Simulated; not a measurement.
# AlN (F-43m): V_N, q = −1, part 2 of 2

Aim: the structure, spin and electronic states of V_N in AlN (F-43m) with charge −1. The model is a cell of 64 host atoms with 1 N taken out.

Plane-wave PAW DFT, r2SCAN; relaxation and single points of a defect supercell at fixed charge in a uniform background.

So far: The structure; Relaxing the atoms, r2SCAN.

### 2. Relaxing the atoms, r2SCAN (continued)

Level of this step: plane-wave PAW DFT, r2SCAN; relaxation of all atoms of a defect supercell at fixed charge in a uniform background; PAW set soft_1.

Relaxation path:

```csv
step,energy less that of the first step (eV),largest force component (eV/Å)
1,0.0000,1.8524
2,-1.4210,1.1061
3,-1.9826,0.5367
4,-2.0706,0.3313
5,-2.1302,0.3316
6,-2.0768,1.1508
7,-2.2942,0.5286
8,-2.3844,0.4616
9,-2.4448,0.3042
10,-2.4638,0.2035
11,-2.4792,0.0269
12,-2.4796,0.0184
```

Relaxation step 6 was tried and not accepted.

The atoms that moved most (Å, from the sites as typed, ahead of the random displacement, the mean shift of all atoms taken out):

```csv
atom,dx,dy,dz,length
Al11,0.123,0.113,-0.123,0.207
Al56,-0.103,0.134,0.103,0.198
Al18,0.100,-0.119,0.117,0.195
Al33,-0.117,-0.119,-0.100,0.195
N52,-0.066,0.029,0.066,0.098
N5,0.067,0.025,-0.067,0.098
N20,0.065,-0.025,0.068,0.097
N36,-0.068,-0.025,-0.065,0.097
```

The largest force component ends at 0.0184 eV/Å, within the tolerance of 0.02 eV/Å. The energy fell by 2.48 eV, counted from the randomly displaced start.

The atoms nearest to the centre after the run:

```csv
atom,distance (Å)
Al11,1.821
Al18,1.845
Al33,1.849
Al56,1.860
N5,2.992
N20,2.994
N36,2.999
N52,2.999
```

### 3. Levels and charges at this geometry

Defect states can disperse in a cell of this size, so the energy is taken again at a 2×2×2 shifted mesh, on the relaxed structure. This run also reports how far each state near the gap is spread.

The sampling is now a 2×2×2 shifted mesh.

Contents of qm1.point/input.yaml:

```yaml
crystal:
  checkpoint: "../qm1.relax.run"
  host: checkpoint
total_charge: -1
basis:
  ecutwfc: 500
  xc_grid: 2
hamiltonian:
  xc: r2scan
  pseudopotentials: { kind: paw, paw: { folder: soft_1 } }
kpoints:
  mp_grid: { grid: [2, 2, 2], shift: [0.5, 0.5, 0.5] }
scf:
  occupations: { method: fermi_dirac, width: 0.01 }
  max_iter: 80
output:
  forces: true
  eigenvalues: true
  charged_corrections:
    epsilon: 4.64
    static_epsilon: 8.51
    defect_position: [0.375, 0.375, 0.375]
  eigenstates: { localisation: true }
  populations: true
  band_densities: [{ bands: [v1, v1] }, { bands: [c1, c1] }]
  write_density: true
  write_potential: true
  volumetric_format: npy
checkpoint:
  read: "../qm1.relax.run"
  write: "../qm1.point.run"
  compress: false
  write_wavefunctions: false
  write_every: 100000
```

The run is started by

```
$ dft run input.yaml --threads 4 --pin off --max-ram 7536MiB --backend cpu --events-out ev --progress --plain --runs-dir out
```

Numbers of over 12 decimals in the logs are rounded to 6 here.

Output:

```text
[...]
crystal.checkpoint: the structure is that of <dir>, a `relax` run, at its step 12: its result, under r2scan at a charge of -1 e; 63 atoms read, 0 with a starting moment; crystal.structure_sha256 for this input is
[...]
Crystal: 63 atoms, lattice volume = 667.380 Å³
Basis set: ecut = 500 eV, 16879 PW (Γ), exchange–correlation on 128×128×128 points (8 copies of the dense FFT grid, shifted against one another)
Bands: 189, of which v1, the nominal top of the filled ones, is band 126 counted from 1 (125 counted from 0)
Symmetry: 1 space group operations
[...]
k-points: 4 of 8 (time reversal used)
[...]
SCF iter   6: F=-29308.361618 eV  HF=-29308.361618 eV  |F-HF|=2.98e-8  |Δ(HF+E_count)|=   4.89e-8  Δρ=3.19e-6  dr2=6.57e-8  dr2_τ=9.03e-9  ethr=3.97e-11  ⟨swp⟩=16.5  Hψ=6062  notcnv=0
SCF 1 converged in 6 iterations: F = -29308.361618 eV  dr2 = 6.57e-8
[...]
SCF converged after 6 iterations
Free energy (F): -29308.361618 eV
[...]
Internal energy: -29308.361618 eV  (E = F + TS)
E sigma→0 (E₀):  -29308.361618 eV
Fermi energy:    10.556196 eV
[...]
--- Forces (eV/Å), atoms counted from 1 ---
  atom   1  Al    -0.02014458    -0.01864604     0.01911277
  atom   2  Al    -0.03346403    -0.00363479     0.02494013
  [... 2 atoms left out ...]
  atom   5  N      0.02377052    -0.02512874    -0.02458556
  [... 5 atoms left out ...]
  atom  11  Al    -0.04186217     0.04148747     0.03712915
  [... 1 atom left out ...]
  atom  13  N      0.00385866     0.03158130    -0.01015835
  atom  14  N      0.00790869     0.03288103    -0.00206763
  [... 3 atoms left out ...]
  atom  18  Al     0.06475148     0.00118643    -0.04240605
  [... 1 atom left out ...]
  atom  20  N      0.00901599    -0.00543159    -0.02857035
  [... 12 atoms left out ...]
  atom  33  Al     0.04664026     0.00007001    -0.06974719
  [... 2 atoms left out ...]
  atom  36  N      0.02379774    -0.00323334    -0.01163515
  [... 15 atoms left out ...]
  atom  52  N      0.00089437     0.02461612    -0.00482205
  [... 3 atoms left out ...]
  atom  56  Al    -0.03882103    -0.04147810     0.04169927
  [... 7 atoms left out ...]
  max |Σ_I F_I| component: 7.78e-3 eV/Å
--- Charged-cell corrections in eV (Makov–Payne, q = -1.000 e, ε = 4.640 of the electrons, 8.510 with the ions) ---
[...]
E_corr1          = +0.503792  (monopole, q²α_M/2εL)
  F Makov-Payne    = n/a  (the rows are of the electrons' constant alone; dft place-levels tells what screens the charge)
[...]
--- Band table (eV) ---
[...]
[... further k-points left out ...]
--- Löwdin populations: 63 sites ---
  site symbol       q [e]
     0     Al      1.9027
     1     Al      1.9027
  [... 2 atoms left out ...]
     4      N      6.0209
  [... 5 atoms left out ...]
    10     Al      2.2496
  [... 1 atom left out ...]
    12      N      6.0602
    13      N      6.0602
  [... 3 atoms left out ...]
    17     Al      2.2431
  [... 1 atom left out ...]
    19      N      6.0208
  [... 12 atoms left out ...]
    32     Al      2.2431
  [... 2 atoms left out ...]
    35      N      6.0208
  [... 15 atoms left out ...]
    51      N      6.0217
  [... 3 atoms left out ...]
    55     Al      2.2443
  [... 7 atoms left out ...]
  spilling = 0.008317 (of n_electrons = 252.000000)
--- Band densities, each state counted as filled ---
  window                                       electrons  max residual (eV)  cut levels
  bands: [v1, v1]                               2.000000             3.4e-9           0
  bands: [c1, c1]                               2.000000             3.1e-4           0
```

It took 50 s on 4 threads of Arm Neoverse V2, shared host; peak memory 3.1 GiB.

Reading the cycles: dr2 is the Hartree energy of the density residual (eV), the measure of convergence; HF is the Harris–Foulkes estimate of the energy, which meets the free energy F at convergence.

Under r2SCAN at a 2×2×2 shifted mesh the largest force component on this structure is 0.07 eV/Å.

From eigenstates.tsv, first k-point; energies on the run's zero. The participation number counts the atoms that a state is spread over, of 63; bands count from 0.

```csv
spin,band,energy (eV),occupation,participation,largest share on,share
both,120,6.290,2.00,28.6,N60,0.08
both,121,6.359,2.00,34.9,N37,0.05
both,122,6.452,2.00,34.7,N52,0.06
both,123,6.471,2.00,35.7,N55,0.05
both,124,7.014,2.00,14.2,Al11,0.13
both,125,10.014,2.00,13.4,Al56,0.14
both,126,11.090,0.00,38.8,Al56,0.08
both,127,11.246,0.00,49.4,Al18,0.05
both,128,11.399,0.00,35.9,Al11,0.09
both,129,11.640,0.00,38.2,Al11,0.07
both,130,11.756,0.00,20.9,Al33,0.12
```

Under r2SCAN at the first k-point of a 2×2×2 shifted mesh, the highest filled state is spread over 13 of 63 atoms, and the lowest empty one, 1.08 eV above it, is spread over 39 of 63 atoms.

Valence electrons by atom (Löwdin), nearest atoms first, with the excess over far atoms of the same element, which can also hold differences between inequivalent host sites (the log counts sites from 0):

```csv
atom,distance from the centre (Å),electrons,excess
Al11,1.82,2.250,0.347
Al18,1.85,2.243,0.341
Al33,1.85,2.243,0.341
Al56,1.86,2.244,0.342
N5,2.99,6.021,-0.032
N20,2.99,6.021,-0.032
N36,3.00,6.021,-0.032
N52,3.00,6.022,-0.031
```

Smooth density of the highest filled band in the ac plane at fractional y = 0.375, through the centre, with atoms of N within 0.45 Å of it.

Values in Å⁻³, 13 rows by 16 columns, each cell a mean:
```
0.00 0.00 0.00 0.00 0.00 0.01 0.01 0.00 0.00 0.00 0.00 0.00 0.00 0.00 0.00 0.00
0.00 0.00 0.00 0.00 0.00 0.01 0.01 0.00 0.00 0.00 0.00 0.00 0.00 0.01 0.01 0.00
0.00 0.00 0.00 0.00 0.00 0.01 0.01 0.00 0.00 0.00 0.00 0.00 0.00 0.00 0.00 0.00
0.01 0.01 0.00 0.00 0.01 0.02 0.02 0.01 0.00 0.00 0.00 0.01 0.01 0.00 0.00 0.01
0.02 0.03 0.06 0.01 0.02 0.06 0.07 0.04 0.00 0.06 0.04 0.03 0.01 0.01 0.01 0.01
0.00 0.01 0.04 0.01 0.05 0.13 0.15 0.08 0.01 0.03 0.02 0.00 0.00 0.00 0.00 0.00
0.00 0.00 0.00 0.01 0.05 0.11 0.12 0.08 0.02 0.00 0.00 0.00 0.00 0.00 0.00 0.00
0.00 0.00 0.00 0.00 0.01 0.02 0.02 0.02 0.01 0.00 0.00 0.00 0.00 0.00 0.01 0.00
0.00 0.00 0.00 0.00 0.01 0.03 0.03 0.02 0.00 0.00 0.00 0.00 0.00 0.00 0.01 0.00
0.00 0.00 0.00 0.01 0.05 0.12 0.12 0.07 0.02 0.00 0.00 0.00 0.00 0.00 0.00 0.00
0.00 0.01 0.04 0.01 0.05 0.12 0.14 0.07 0.01 0.03 0.02 0.00 0.00 0.00 0.00 0.00
0.02 0.03 0.06 0.01 0.02 0.06 0.06 0.03 0.00 0.05 0.03 0.03 0.01 0.01 0.01 0.01
0.01 0.01 0.00 0.00 0.01 0.02 0.02 0.01 0.00 0.00 0.00 0.01 0.01 0.00 0.00 0.01
```
Columns run along a (8.7 Å), rows up along c (8.7 Å). Atoms in or near the plane, at fractional coordinates: N at (0.12, 0.12), N at (0.12, 0.63), N at (0.38, 0.87), N at (0.63, 0.12), N at (0.88, 0.37), N at (0.63, 0.63), N at (0.88, 0.87).

Smooth density of the lowest empty band in the ac plane at fractional y = 0.375, through the centre, with atoms of N within 0.45 Å of it.

Ten steps, logarithmic in the rise over the least value, from '_' (0.03 × 1e-2 Å⁻³) to '@' (3.15 × 1e-2 Å⁻³), each cell a mean:
```
--++****++--..==****++::..==++****++::::====--..
==++****++==::==##%%**----++******++--..++**==..
==********++--==##%%**--==++******++--..++**==__
==******++==--==##%%**----++******++--..++**==__
==++****++==::==**##++::::==++****++::..==++--..
--++**++==::..==****++--__--++**++==::::====--::
--++****==__==**######**--::++**++==--==++++==--
==++####++--**%%%%@@%%##++==******++++++++**++++
++++**%%##==##%%@@@@@@%%++++%%##**++++********++
++====%%##==##%%@@@@@@%%++++%%##--==++**********
--..--++==--**%%@@@@@@%%++--++++::..==++******++
__::==++++****##%%%%%%##**++++++--....==++**++--
::++**##%%%%%%##****####%%%%####**==__::++++==__
==**##%%%%@@%%##++==**%%%%%%%%####++--__++++--__
++##%%%%@@@@@@##++--**%%@@@@%%%%##**==__==**--..
++**##%%@@@@@@##++--**%%@@@@%%%%##**--__==**--..
--**##%%%%%%%%##**++**##%%%%%%##**++::..==++--__
__==++**####################****++::__--++++++::
::__--++====**%%@@@@@@%%++======::__--++******==
==::==##**--##@@@@@@@@%%++==##**::--++********++
++++++%%##==##@@@@@@@@%%++**@@##++++++**********
++**######==##%%@@@@@@##++++######++++********++
==++****==::++##%%%%%%**--::++****++==++++++++==
--++**++==__--++**##**==..::++++++==----======--
```
Columns run along a (8.7 Å), rows up along c (8.7 Å). Atoms in or near the plane, at fractional coordinates: N at (0.12, 0.12), N at (0.12, 0.63), N at (0.38, 0.87), N at (0.63, 0.12), N at (0.88, 0.37), N at (0.63, 0.63), N at (0.88, 0.87).

Valence density in the ac plane at fractional y = 0.375, through the centre, with atoms of N within 0.45 Å of it. It is the smooth field of the valence electrons, not physical close to the nuclei.

Values in e/Å³, 13 rows by 16 columns, each cell a mean:
```
0.2 0.1 0.1 0.1 0.4 1.1 1.4 0.6 0.2 0.1 0.1 0.1 0.4 1.1 1.4 0.6
0.2 0.1 0.1 0.1 0.6 2.6 3.2 1.2 0.2 0.1 0.1 0.1 0.6 2.6 3.2 1.2
0.2 0.1 0.1 0.1 0.3 1.0 1.3 0.5 0.2 0.1 0.1 0.1 0.3 1.0 1.3 0.5
0.3 0.8 0.9 0.4 0.2 0.2 0.2 0.2 0.3 0.7 1.0 0.5 0.2 0.2 0.2 0.2
0.7 2.7 3.0 1.0 0.2 0.2 0.2 0.2 0.5 2.3 3.2 1.4 0.3 0.1 0.1 0.1
0.5 1.6 1.7 0.6 0.2 0.2 0.3 0.2 0.4 1.3 1.8 0.8 0.2 0.1 0.1 0.1
0.2 0.2 0.3 0.2 0.2 0.3 0.3 0.2 0.2 0.2 0.3 0.2 0.2 0.4 0.5 0.3
0.2 0.1 0.1 0.1 0.1 0.2 0.2 0.2 0.1 0.1 0.1 0.1 0.5 2.1 2.6 1.0
0.2 0.1 0.1 0.1 0.2 0.2 0.2 0.2 0.1 0.1 0.1 0.1 0.5 2.0 2.5 0.9
0.2 0.3 0.3 0.2 0.2 0.3 0.3 0.2 0.2 0.2 0.3 0.2 0.2 0.4 0.5 0.3
0.5 1.6 1.8 0.6 0.2 0.2 0.2 0.2 0.4 1.4 2.0 0.8 0.2 0.1 0.1 0.1
0.7 2.7 2.9 0.9 0.2 0.1 0.1 0.2 0.5 2.3 3.1 1.3 0.2 0.1 0.1 0.1
0.3 0.8 0.9 0.4 0.2 0.2 0.2 0.2 0.3 0.7 0.9 0.5 0.2 0.2 0.2 0.2
```
Columns run along a (8.7 Å), rows up along c (8.7 Å). Atoms in or near the plane, at fractional coordinates: N at (0.12, 0.12), N at (0.12, 0.63), N at (0.38, 0.87), N at (0.63, 0.12), N at (0.88, 0.37), N at (0.63, 0.63), N at (0.88, 0.87).

From the caveats of place-levels on the r2SCAN run of this state at a 2×2×2 shifted mesh, each cut to its opening words:

- charge −1: it parts from the run at its places by a charge that spreads by about 2.4 Å along one vector (1.5 Å or more is wide), by its potential at epsilon 4.64, taken [...]

### 4. What came out

| Item | Value |
| --- | --- |
| charge | −1 |
| total moment | none, the run has no spin polarisation |
| energy gained in the first finished relaxation of this state as set up | 2.48 eV, from the randomly displaced start |
| largest displacement from the ideal sites | 0.21 Å |
| atoms nearest to the centre | Al 1.82, Al 1.85, Al 1.85, Al 1.86, N 2.99, N 2.99, N 3.00, N 3.00 Å |
| highest filled state at the first k-point | spread over 13 of 63 atoms |
| lowest empty state at the first k-point | 1.08 eV above it, spread over 39 of 63 atoms |

At charge −1 the cell relaxes by 2.48 eV from its start (a figure that depends in part on that start) in its first finished relaxation; after the last one (r2SCAN) atoms stand up to 0.21 Å from the ideal sites; at the first k-point the highest filled state is spread over 13 of 63 atoms and the lowest empty one lies 1.08 eV above it. place-levels (r2SCAN) holds charge −1 at 0 μB, and puts (0/−1) at 4.22 eV above the valence top, with a gap of 3.93 eV. The energy fell by 2.480 eV from the randomly displaced start; against the sites as typed, Al11 ends farthest off, by 0.21 Å, once the mean shift is taken out. Against a neutral run at the same places, place-levels reads the difference in charge as wide (2.37 Å where it is widest against the cell, wide from 1.51 Å); the carrier so read can be that of either run. What this leaves open: the images are only 8.7 Å apart; r2SCAN makes the gap too small and tends to spread out bound carriers.

[Logs are printed without paths, hosts, clocks, repeated set-up lines and the standing remarks that a program may print on its own settings, such as how far it seeks lower states.]

[Hosts, paths, dates, database ids (printed as entryN), source tags and the programs' standing remarks are cut or masked in the printed files.]

[A defect's name tells the site on which it was built; relaxed atoms can leave that site.]

[For some hosts the program warned that the k-mesh of the response run may be too coarse for force constants and the static dielectric constant; such warnings are not shown here.]
